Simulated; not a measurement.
CoTe2 (P-3m1), space group P-3m1: resistivity against temperature.

Computed with an electronic-structure code: DFT PBEsol, scalar-relativistic, plane waves, PAW; PAW set soft_1. Run with cutoff 420 eV, 6×6×4 k-mesh, Methfessel-Paxton occupations, smearing width 0.2 eV, 12×12×8 scattering mesh, 3×3×2 q-mesh, PAW set soft 1. This run has no spin polarisation, although Co can carry a moment. The program's warnings: eigensolver not converged. The crystal may be a metal at this level alone. The resistivity is not converged: the component that moves most changes by 29 % between the two finest meshes at 300 K.

Phonon-limited, linearised Boltzmann equation on a 12x12x8 mesh. The resistivity by temperature; values in μΩ cm:

```
temperature (K)  along x  along z
             20   0.0975    0.240
             50     1.45     3.21
             77     3.32     7.20
            100     5.05     10.9
            150     8.83     18.8
            200     12.5     26.4
            300     19.6     41.1
            400     26.6     55.6
            600     40.7     84.6
            800     55.1      114
```

**Question.** Describe the result.

Above the Debye range the phonon population grows as T, and so does the scattering: the resistivity is close to linear in T. The resistivity is 19.6 μΩ cm at 300 K (along x), going as T^1.1 above 200 K; 41.1 μΩ cm at 300 K (along z), going as T^1.1 above 200 K.

Cost of the run (DFPT phonons and electron-phonon coupling, PBEsol, CoTe2, 3 atoms, k-mesh 6×6×4, cutoff 420 eV, q-mesh 3×3×2, dense mesh 12×12×8): 8.5 min of wall time on 4 threads of Arm Neoverse V1, shared host.

[Logs are printed without paths, hosts, clocks, repeated set-up lines and the standing remarks that a program may print on its own settings, such as how far it seeks lower states.]

[Hosts, paths, dates, database ids (printed as entryN), source tags and the programs' standing remarks are cut or masked in the printed files.]
